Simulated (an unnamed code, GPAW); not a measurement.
# SrPd2N2 (model structure): what the settings do to the optical spectrum

Aim: to see which settings the spectrum of SrPd2N2 (model structure) depends on. The structure is a model built here, which may or may not match a known phase. It was built so: All P replaced by N in the I4/mmm structure of SrP2Pd2. The cell is first relaxed with the unnamed code.

Main program and level: GPAW 26.7.0; DFT, PBE, plane-wave PAW (GPAW data sets), scalar-relativistic, RPA, optical limit.

## Step 1: Starting point

It takes space group I4/mmm (No. 139, tetragonal). Conventional cell: a = 3.841 Å, b = 3.841 Å, c = 8.802 Å, α = 90.00°, β = 90.00°, γ = 90.00°. Pd has 4 N at 2.26 Å nearest. Nearest to Sr lie 10 N at 2.90 to 3.40 Å and 8 Pd at 2.92 Å. Nearest to N lie 1 N at 2.01 Å and 4 Pd at 2.26 Å and 5 Sr at 2.90 to 3.40 Å. All P replaced by N in the I4/mmm structure of SrP2Pd2. Farther neighbours and most contacts between anions are not listed.

Structure file:

```cif
data_structure
_symmetry_space_group_name_H-M 'P 1'
_symmetry_Int_Tables_number 1
_cell_length_a 5.1717
_cell_length_b 5.1717
_cell_length_c 5.1717
_cell_angle_alpha 136.403
_cell_angle_beta 136.403
_cell_angle_gamma 63.358
_cell_volume 64.93
loop_
_atom_site_label
_atom_site_type_symbol
_atom_site_fract_x
_atom_site_fract_y
_atom_site_fract_z
_atom_site_occupancy
Pd1 Pd 0.25000 0.75000 0.50000 1
Pd2 Pd 0.75000 0.25000 0.50000 1
Sr3 Sr 0.00000 0.00000 0.00000 1
N4 N 0.61400 0.61400 0.00000 1
N5 N 0.38600 0.38600 0.00000 1
```

## Step 2: Relaxation

The structure was built or cut out here, so it is relaxed before any spectrum is computed.

This step: DFT, PBE, plane-wave PAW, default files, scalar-relativistic, relaxation (unnamed code).

File input.yaml:

```yaml
crystal:
  lattice:
    - [-1.92048777, 1.92048777, 4.40113668]
    - [1.92048777, -1.92048777, 4.40113668]
    - [1.92048777, 1.92048777, -4.40113668]
  atoms:
    - { symbol: Pd, position: [0.25, 0.75, 0.5] }
    - { symbol: Pd, position: [0.75, 0.25, 0.5] }
    - { symbol: Sr, position: [0.0, 0.0, 0.0] }
    - { symbol: "N", position: [0.614, 0.614, 0.0] }
    - { symbol: "N", position: [0.386, 0.386, 0.0] }
kpoints:
  mp_grid: { grid: [8, 8, 8] }
scf:
  occupations: { method: fermi_dirac, width: 0.05 }
hamiltonian:
  xc: pbe
output:
  forces: true
  stress: true
relax:
  f_tol: 0.02
  max_steps: 50
  cell: {}
```

On the command line:

```sh
> dft run input.yaml --threads 1 --pin off --max-ram 4096MiB --backend cpu --events-out ev --progress --plain --runs-dir out
```

Numbers of over 12 decimals in the logs are rounded to 6 here.

The program printed:

```text
Engine: dft, x86_64-unknown-linux-gnu
Pseudopotentials: kind: paw
Pseudopotential: Pd, paw, valence charge 18, recommended cutoff 420 eV (normal), Pd.paw
Pseudopotential: Sr, paw, valence charge 10, recommended cutoff 420 eV (normal), Sr.paw
Pseudopotential: N, paw, valence charge 5, recommended cutoff 420 eV (normal), N.paw
Functional definition: PBE
  parameter kappa = 0.804
[...]
cell:  # Å, volume = 81.9736 Å³
    - [-1.956265, 1.956265, 5.354991]
    - [1.956265, -1.956265, 5.354991]
    - [1.956265, 1.956265, -5.354991]
  atoms:
    - { symbol: Pd, position: [0.25, 0.750000, 0.5] }
    - { symbol: Pd, position: [0.750000, 0.25, 0.5] }
    - { symbol: Sr, position: [2.351987905498393e-18, 2.3519879054983936e-18, 0] }
    - { symbol: N, position: [0.556057, 0.556057, 0] }
    - { symbol: N, position: [0.443943, 0.443943, 0] }
[key lines of the parts left out:]
SCF converged after 6 iterations
Free energy (F): -18257.416449 eV
Fermi energy:    12.195751 eV
P = ⅓ Tr σ = 0.0131 GPa (0.131 kbar)
```

Elapsed: 91 s, on 1 thread of Intel Xeon 6975P-C (Granite Rapids), shared host; peak memory 0.52 GiB.

Relaxation path:

```tsv
step	energy less that of the first step (eV)	largest force component (eV/Å)	pressure (GPa)	volume (Å³)
1	0.0000	1.2365	16.27	64.93
2	-0.4205	0.9138	1.70	70.79
3	-0.6137	1.1332	-1.49	72.01
4	-1.1806	2.6904	-3.11	71.95
5	-2.4521	2.0294	4.41	72.13
6	7.9420	97.6853	70.74	75.08
7	-2.6153	1.8370	2.13	73.93
8	-2.7252	0.6519	-1.27	78.81
9	-2.7432	0.1012	0.19	78.69
10	-2.7433	0.0297	0.12	78.68
11	-2.7433	0.0004	0.02	78.74
12*	-2.8561	0.1040	1.92	78.74
13	-2.8892	0.0083	0.81	80.54
14	-2.8995	0.1566	0.19	81.86
15	-2.8998	0.0475	-0.04	81.87
16	-2.8997	0.0006	0.00	81.89
17*	-2.9068	0.0095	0.03	81.89
18	-2.9069	0.0005	0.01	81.97
19*	-2.9070	0.0005	0.01	81.97
```

Relaxation steps marked * repeat the geometry before them on a plane-wave basis chosen anew for their cell, so energy and pressure can jump there. Relaxation step 6 was tried and not accepted.

Forces are held to the 16 operations that the run works with; a distortion that breaks them can't arise in this run.

```tsv
cell as run	before	after	change
a (Å)	5.172	6.027	+16.5 %
b (Å)	5.172	6.027	+16.5 %
c (Å)	5.172	6.027	+16.5 %
α (°)	136.40	142.12	+4.2 %
β (°)	136.40	142.12	+4.2 %
γ (°)	63.36	54.64	-13.8 %
volume (Å³/atom)	12.99	16.39	+26.2 %
```

The atoms that moved most (Å, as changes of fractional coordinates times the final cell):

```tsv
atom	dx	dy	dz	length
N4	0.000	0.000	-0.621	0.621
N5	0.000	0.000	0.621	0.621
```

Final coordinates:

```xyz
5
Lattice="-1.9563 1.9563 5.3550 1.9563 -1.9563 5.3550 1.9563 1.9563 -5.3550" Properties=species:S:1:pos:R:3 pbc="T T T"
Pd    1.9563    0.0000    2.6775
Pd    0.0000    1.9563    2.6775
Sr    0.0000    0.0000    0.0000
N     0.0000    0.0000    5.9554
N     0.0000    0.0000    4.7546
```

The relaxation ends with a largest force component of 5.4e-4 eV/Å and a pressure of 0.01 GPa.

## Step 3: Ground state

First the ground state: is it a metal or has it a gap?

This step: DFT, PBE, plane-wave PAW (GPAW data sets), scalar-relativistic, ground state (GPAW 26.7.0).

File gs.py:

```python
from ase import Atoms
from ase.dft.bandgap import bandgap
from gpaw import GPAW, PW, FermiDirac

atoms = Atoms(['Pd', 'Pd', 'Sr', 'N', 'N'],
              cell=[[-1.956264674800, 1.956264674800, 5.354991494700],
                    [1.956264674800, -1.956264674800, 5.354991494700],
                    [1.956264674800, 1.956264674800, -5.354991494700]],
              scaled_positions=[[0.250000000000, 0.750000000000, 0.500000000000],
                                [0.750000000000, 0.250000000000, 0.500000000000],
                                [0.000000000000, 0.000000000000, 0.000000000000],
                                [0.556056813300, 0.556056813300, 1.000000000000],
                                [0.443943186700, 0.443943186700, 1.000000000000]],
              pbc=[True, True, True])
atoms.calc = GPAW(mode=PW(450), xc='PBE', kpts={'size': (8, 8, 8), 'gamma': True},
                  occupations=FermiDirac(0.05), maxiter=150, txt='gs.txt')
print('energy (eV)', atoms.get_potential_energy())
print('Fermi level (eV)', atoms.calc.get_fermi_level())
print('valence electrons', atoms.calc.get_number_of_electrons())
print('gap (eV)', bandgap(atoms.calc, output=None)[0])
print('direct gap (eV)', bandgap(atoms.calc, direct=True, output=None)[0])
atoms.calc.write('gs.gpw')
```

On the command line:

```sh
> OMP_NUM_THREADS=1 python gs.py
```

The program printed:

```text
__  _  _
 | _ |_)|_||  |
 |__||  | ||/\| - 26.7.0

Versions:
  Python: 3.12.14
  ASE:    3.29.0
  Numpy:  2.5.5
  Scipy:  1.18.1
  Libxc:  7.0.0

Input parameters:
  mode=PW(ecut=450.000000),
  kpts=MonkhorstPack(size=(8, 8, 8), gamma=True),
  maxiter=150,
  occupations=Occupations(name='fermi-dirac', width=0.05, fixmagmom=False),
  xc=XC(name='PBE')

Diagonalizing LCAO Hamiltonian
Converting LCAO to pw mode

[...]
|          0 |       -42.186 |     2.000 |
|        ... |               |           |
|         17 |         3.794 |     2.000 |
|         18 |         5.018 |     2.000 |
[...]
|         32 |        12.850 |     0.000 |
|        ... |               |           |
|         35 |        16.459 |     0.000 |

No gap
No difference between direct/indirect transitions

--- standard output ---
energy (eV) -23.766054
Fermi level (eV) 7.313534
valence electrons 52.0
gap (eV) 0.0
direct gap (eV) 0.0
[key lines of the parts left out:]
Converged in 11 steps
Free energy:     -23.776174
dipole moment: (-17.472747, -17.472747, 5.804701)  # |e|*Ang
```

Numbers from this step:

```
energy       : -23.77 eV
Fermi energy : 7.314 eV
electrons    : 52
```

There are states at the Fermi level within the smearing, so the occupations stay smeared and the carriers get a Drude term.

## Step 4: Bands for the response

At the fixed density, many empty bands are solved on the mesh of the response, since the spectrum sums over them.

This step: DFT, PBE, plane-wave PAW (GPAW data sets), scalar-relativistic, bands at fixed density (GPAW 26.7.0).

File nscf.py:

```python
from ase.dft.bandgap import bandgap
from gpaw import GPAW, FermiDirac

calc = GPAW('gs.gpw').fixed_density(kpts={'size': (12, 12, 12), 'gamma': True}, nbands=61, convergence={'bands': 55},
                                    occupations=FermiDirac(0.05), txt='nscf.txt')
print('gap (eV)', bandgap(calc, output=None)[0])
print('direct gap (eV)', bandgap(calc, direct=True, output=None)[0])
print('top band over the Fermi level (eV)', min(calc.get_eigenvalues(kpt=k)[54] for k in range(len(calc.get_ibz_k_points()))) - calc.get_fermi_level())
calc.write('full.gpw', mode='all')
```

On the command line:

```sh
> OMP_NUM_THREADS=1 python nscf.py
```

The program printed:

```text
Diagonalizing LCAO Hamiltonian
Converting LCAO to pw mode
convergence criteria:
- Maximum integral of absolute [eigenst]ate change: 4e-08 eV^2 / valence electron
maximum number of iterations: 150

SCF iterations
|iter     |      energy | eigst |  dens |
|iter:   1||             | +2.99 |       |
|iter:   2||             | +1.86 |       |
|iter:   3||             | +0.77 |       |
[...]
|iter:  16||             | -7.17 |       |
|iter:  17||             | -7.35 |       |
|iter:  18||             | -7.50c|       |
SCF steps: 18
  __  _  _
 | _ |_)|_||  |
 |__||  | ||/\| - 26.7.0

Versions:
  Python: 3.12.14
  ASE:    3.29.0
  Numpy:  2.5.5
  Scipy:  1.18.1
  Libxc:  7.0.0

Input parameters:
  mode=PW(ecut=450.000000),
  convergence={'bands': 55},
  gpts=array([30, 30, 30]),
  kpts=MonkhorstPack(size=(12, 12, 12), gamma=True),
  maxiter=150,
  nbands=61,
  occupations=Occupations(name='fermi-dirac', width=0.05, fixmagmom=False),
  parallel={},
  xc=XC(name='PBE')

--- standard output ---
gap (eV) 0.0
direct gap (eV) 0.0
top band over the Fermi level (eV) 21.509487
```

## Step 5: Dielectric function, RPA

Local fields let the induced charge screen the field inside the cell, which as a rule lowers ε, most along directions where the density is uneven.

This step: DFT, PBE, plane-wave PAW (GPAW data sets), scalar-relativistic, RPA, optical limit (GPAW 26.7.0).

File df.py:

```python
from gpaw.response.df import DielectricFunction

df = DielectricFunction('full.gpw', frequencies={'type': 'nonlinear', 'domega0': 0.03, 'omega2': 8},
                        ecut=50,
                        eta=0.1,
                        nbands=55,
                        rate=0.05,
                        txt='df.txt')
for direction in ['x', 'z']:
    df.get_dielectric_function(xc='RPA', direction=direction, filename=f'df_{direction}.csv')
```

On the command line:

```sh
> OMP_NUM_THREADS=1 python df.py
```

The program printed:

```text
Using integrator: PointIntegrator
NonLinearFrequencyDescriptor(from 0.000 to 73.623 eV, 511 points)
Nonperiodic BCs:  [False False False]
Using integrator: PointIntegrator
NonLinearFrequencyDescriptor(from 0.000 to 73.623 eV, 511 points)
Nonperiodic BCs:  [False False False]
Using integrator: PointIntegrator

Calculating chi0 body with:
    Ground state adapter containing:
    Number of spins: 1
    Number of kpoints: 1728
    Number of irreducible kpoints: 163
    Number of completely occupied states: 24
    Number of partially occupied states: 28

[...]
Integral kind: spectral function wings

Calculating drude chi0 with:
    Number of frequency points:511
    Plasma frequency decay rate: 0.05 eV

    Ground state adapter containing:
    Number of spins: 1
    Number of kpoints: 1728
    Number of irreducible kpoints: 163
    Number of completely occupied states: 24
    Number of partially occupied states: 28

Symmetries of q_c:
    Direct symmetries (Uq -> q): 16
    Indirect symmetries (TUq -> q): 0
In total 16 allowed symmetries.

163 groups of equivalent kpoints. 90.567130% reduction.

Integral kind: intraband
Plasma frequency:
[[3.34-0.j 0.  +0.j 0.  -0.j]
 [0.  +0.j 3.34-0.j 0.  -0.j]
 [0.  -0.j 0.  -0.j 3.29+0.j]]
```

The Im ε has structure finer than the step of the table below, so its rows give means over 0.5 eV, whole bins alone (the curve runs from 0.305 to 21.5 eV). Peaks (eV: height): E ∥ x 2.43: 13.1; E ∥ z 1.63: 20.4.

Sum at mesh points, not converged in k. Im ε against photon energy; means over each step:

```tsv
photon energy (eV)	E ∥ x	E ∥ z
1.0	21.7	17.8
1.5	11.9	18.4
2.0	10.3	15.0
2.5	11.8	12.1
3.0	6.68	9.98
3.5	3.85	7.45
4.0	3.61	7.03
4.5	2.64	5.01
5.0	2.28	3.46
5.5	2.09	2.44
6.0	2.13	2.21
6.5	2.08	2.77
7.0	1.86	3.55
7.5	1.78	2.96
8.0	1.47	2.68
8.5	1.23	2.06
9.0	1.12	1.84
9.5	1.22	1.47
10.0	1.27	1.16
10.5	1.27	1.33
11.0	1.54	1.20
11.5	1.64	1.09
12.0	2.10	1.00
12.5	2.43	0.951
13.0	1.97	0.947
13.5	1.57	0.800
14.0	1.52	0.843
14.5	1.21	1.00
15.0	0.987	1.10
15.5	0.912	0.983
16.0	0.915	1.04
16.5	0.809	1.02
17.0	0.834	0.864
17.5	0.922	0.996
18.0	0.852	1.12
18.5	0.892	1.16
19.0	0.864	0.890
19.5	0.865	0.924
20.0	0.899	0.987
20.5	0.876	1.06
21.0	0.932	1.08
```

## Step 6: Another setting tried

In this try the input is made faulty on purpose, to show what that does.

File df.py:

```python
from gpaw.response.df import DielectricFunction

df = DielectricFunction('full.gpw', frequencies={'type': 'nonlinear', 'domega0': 0.03, 'omega2': 8},
                        ecut=50,
                        eta=0.005,
                        nbands=55,
                        rate=0.05,
                        txt='df.txt')
for direction in ['x']:
    df.get_dielectric_function(xc='RPA', direction=direction, filename=f'df_{direction}.csv')
```

On the command line:

```sh
> OMP_NUM_THREADS=1 python df.py
```

The program printed:

```text
Using integrator: PointIntegrator
NonLinearFrequencyDescriptor(from 0.000 to 73.623 eV, 511 points)
Nonperiodic BCs:  [False False False]
Using integrator: PointIntegrator
NonLinearFrequencyDescriptor(from 0.000 to 73.623 eV, 511 points)
Nonperiodic BCs:  [False False False]
Using integrator: PointIntegrator

Calculating chi0 body with:
    Ground state adapter containing:
    Number of spins: 1
    Number of kpoints: 1728
    Number of irreducible kpoints: 163
    Number of completely occupied states: 24
    Number of partially occupied states: 28

    Linear response parametrization:
    q_c: [0.0, 0.0, 0.0]
    Number of frequency points: 511
    Planewave cutoff: 50.0
    Number of bands: 55
    Number of planewaves: 63
    Broadening (eta): 0.005

Integrating chi0 body.

Symmetries of q_c:
    Direct symmetries (Uq -> q): 16
    Indirect symmetries (TUq -> q): 0
In total 16 allowed symmetries.

163 groups of equivalent kpoints. 90.567130% reduction.

Integral kind: spectral function

Calculating chi0 optical extensions with:
    Ground state adapter containing:
    Number of spins: 1
    Number of kpoints: 1728
    Number of irreducible kpoints: 163
    Number of completely occupied states: 24
    Number of partially occupied states: 28

    Linear response parametrization:
    Number of frequency points: 511
    Planewave cutoff: 50.0
    Number of bands: 55
    Number of planewaves: 63
    Broadening (eta): 0.005
Integrating chi0 head and wings.

Symmetries of q_c:
    Direct symmetries (Uq -> q): 16
    Indirect symmetries (TUq -> q): 0
In total 16 allowed symmetries.

163 groups of equivalent kpoints. 90.567130% reduction.

Integral kind: spectral function wings

Calculating drude chi0 with:
    Number of frequency points:511
    Plasma frequency decay rate: 0.05 eV

    Ground state adapter containing:
    Number of spins: 1
    Number of kpoints: 1728
    Number of irreducible kpoints: 163
    Number of completely occupied states: 24
    Number of partially occupied states: 28

Symmetries of q_c:
    Direct symmetries (Uq -> q): 16
    Indirect symmetries (TUq -> q): 0
In total 16 allowed symmetries.

163 groups of equivalent kpoints. 90.567130% reduction.

Integral kind: intraband
Plasma frequency:
[[3.34-0.j 0.  +0.j 0.  -0.j]
 [0.  +0.j 3.34-0.j 0.  -0.j]
 [0.  -0.j 0.  -0.j 3.29+0.j]]
```

The run finished. A setting was moved off its sound value on purpose, so it serves as a test and not as the result.

The fault put into the input: a broadening far under the mesh's level spacing.

The cure is to go back to the base run's input.

The Im ε has structure finer than the step of the table below, so its rows give means over 0.5 eV, whole bins alone (the curve runs from 0.305 to 21.5 eV). Peaks (eV: height): sound run 2.43: 13.1; this run 0.37: 130, 0.56: 75.2, 0.65: 62.5.

The runs together. Table of Im ε by photon energy; means over each step:

```tsv
photon energy (eV)	sound run	this run
1.0	21.7	21.2
1.5	11.9	11.2
2.0	10.3	10.0
2.5	11.8	13.0
3.0	6.68	6.53
3.5	3.85	3.41
4.0	3.61	3.71
4.5	2.64	2.47
5.0	2.28	2.22
5.5	2.09	2.00
6.0	2.13	2.11
6.5	2.08	2.13
7.0	1.86	1.83
7.5	1.78	1.82
8.0	1.47	1.40
8.5	1.23	1.21
9.0	1.12	1.06
9.5	1.22	1.21
10.0	1.27	1.26
10.5	1.27	1.20
11.0	1.54	1.60
11.5	1.64	1.63
12.0	2.10	2.13
12.5	2.43	2.61
13.0	1.97	1.97
13.5	1.57	1.56
14.0	1.52	1.57
14.5	1.21	1.17
15.0	0.987	0.957
15.5	0.912	0.881
16.0	0.915	0.922
16.5	0.809	0.773
17.0	0.834	0.813
17.5	0.922	0.956
18.0	0.852	0.827
18.5	0.892	0.901
19.0	0.864	0.858
19.5	0.865	0.856
20.0	0.899	0.910
20.5	0.876	0.864
21.0	0.932	0.938
```

## Step 7: Broadening, 0.02 eV

Only the lines' width or shape changes, not the transitions.

df.py: that of step 6 with these lines changed.

```diff
@@ -4,3 +4,3 @@
                         ecut=50,
-                        eta=0.005,
+                        eta=0.02,
                         nbands=55,
```

On the command line:

```sh
> OMP_NUM_THREADS=1 python df.py
```

The program printed:

```text
Using integrator: PointIntegrator
NonLinearFrequencyDescriptor(from 0.000 to 73.623 eV, 511 points)
Nonperiodic BCs:  [False False False]
Using integrator: PointIntegrator
NonLinearFrequencyDescriptor(from 0.000 to 73.623 eV, 511 points)
Nonperiodic BCs:  [False False False]
Using integrator: PointIntegrator

Calculating chi0 body with:
    Ground state adapter containing:
    Number of spins: 1
    Number of kpoints: 1728
    Number of irreducible kpoints: 163
    Number of completely occupied states: 24
    Number of partially occupied states: 28

[...]
Integral kind: spectral function wings

Calculating drude chi0 with:
    Number of frequency points:511
    Plasma frequency decay rate: 0.05 eV

    Ground state adapter containing:
    Number of spins: 1
    Number of kpoints: 1728
    Number of irreducible kpoints: 163
    Number of completely occupied states: 24
    Number of partially occupied states: 28

Symmetries of q_c:
    Direct symmetries (Uq -> q): 16
    Indirect symmetries (TUq -> q): 0
In total 16 allowed symmetries.

163 groups of equivalent kpoints. 90.567130% reduction.

Integral kind: intraband
Plasma frequency:
[[3.34-0.j 0.  +0.j 0.  -0.j]
 [0.  +0.j 3.34-0.j 0.  -0.j]
 [0.  -0.j 0.  -0.j 3.29+0.j]]
```

(Continued in part 2 of 2.)

[Machine, clock and banner lines and Python warnings are left out of the logs.]

[Logs are printed without paths, hosts, clocks, repeated set-up lines and the standing remarks that a program may print on its own settings, such as how far it seeks lower states.]

[Hosts, paths, dates, database ids (printed as entryN), source tags and the programs' standing remarks are cut or masked in the printed files.]
